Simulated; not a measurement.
System: Ba2CaP2 (model structure).

The cell holds 5 atoms: 2 Ba, 1 Ca and 2 P. Its edges and angles: a = 4.626 Å, b = 4.626 Å, c = 21.110 Å, α = 90.0°, β = 90.0°, γ = 120.0°. All N replaced by P in a single layer of Ba2CaN2. Vacuum lies along c.

```xyz
5
Lattice="4.6263 0.0000 0.0000 -2.3131 4.0065 0.0000 0.0000 0.0000 21.1100" Properties=species:S:1:pos:R:3
Ba    0.0000    0.0000    7.4982
Ba    0.0000    2.6710   13.6118
Ca    2.3131    1.3355   10.5550
P     0.0000    0.0000   12.2132
P     0.0000    2.6710    8.8968
```

Computed with an electronic-structure code: DFT, PBE, plane-wave PAW, default files, with spin-orbit coupling, independent-particle optical response without local fields. Run with response mesh 12×12×1, line width 0.15 eV, cutoff 420 eV, Fermi-Dirac occupations, smearing width 0.1 eV, spin orbit on, geometry relaxed. Values taken over the cell's volume include its vacuum. Excitons and phonon-assisted transitions are missing, and so are local fields; PBE gaps are as a rule too small, which pulls the onset down and the polarisability up.

Question: What does the calculation give for the absorbance of the free sheet against photon energy?

Light drives vertical transitions, so the absorption sets in only above the least direct gap, 0.50 eV, apart from the broadening. Distinct peaks of the absorbance of the free sheet, E ∥ x or y stand at 2.70 and 5.30 eV; the one at 5.3 eV is strongest. It passes 3 % of its top at 0.5 eV.

Table of absorbance of the free sheet, E ∥ x or y by photon energy; read off at these points:

| photon energy (eV) | absorbance of the free sheet, E ∥ x or y (%) |
| --- | --- |
| 0.000 | 0 |
| 0.250 | 0.00525 |
| 0.500 | 0.737 |
| 0.750 | 1.78 |
| 1.000 | 2.67 |
| 1.250 | 2.74 |
| 1.500 | 3.66 |
| 1.750 | 4.49 |
| 2.000 | 7.01 |
| 2.250 | 7.94 |
| 2.500 | 11.8 |
| 2.700 | 14.8 |
| 2.750 | 14.5 |
| 3.000 | 11.9 |
| 3.250 | 12.5 |
| 3.500 | 10.9 |
| 3.750 | 9.89 |
| 4.000 | 10.7 |
| 4.250 | 12.3 |
| 4.500 | 14.0 |
| 4.750 | 13.6 |
| 5.000 | 14.3 |
| 5.250 | 17.2 |
| 5.300 | 17.3 |
| 5.500 | 14.8 |
| 5.750 | 14.1 |
| 6.000 | 12.5 |
| 6.250 | 11.7 |
| 6.500 | 10.0 |
| 6.750 | 8.35 |
| 7.000 | 6.26 |
| 7.250 | 5.30 |
| 7.500 | 5.24 |
| 7.750 | 5.03 |
| 8.000 | 4.95 |
| 8.250 | 4.84 |
| 8.500 | 4.12 |
| 8.750 | 3.50 |
| 9.000 | 3.37 |
| 9.250 | 3.76 |
| 9.500 | 4.20 |
| 9.750 | 3.86 |
| 10.000 | 4.05 |
| 10.250 | 3.82 |
| 10.500 | 3.93 |
| 10.750 | 4.38 |
| 11.000 | 4.52 |
| 11.250 | 4.78 |
| 11.400 | 4.85 |
| 11.500 | 4.67 |
| 11.750 | 3.64 |
| 12.000 | 3.30 |

Cost of the run (SCF and optical response, PBE, spin-orbit, Ba2CaP2, 5 atoms, k-mesh 9×9×1, cutoff 420 eV, dense mesh 12×12×1): 19 min of wall time on 4 threads of Intel Xeon 6975P-C (Granite Rapids), shared host.

[Logs are printed without paths, hosts, clocks, repeated set-up lines and the standing remarks that a program may print on its own settings, such as how far it seeks lower states.]

[Hosts, paths, dates, database ids (printed as entryN), source tags and the programs' standing remarks are cut or masked in the printed files.]
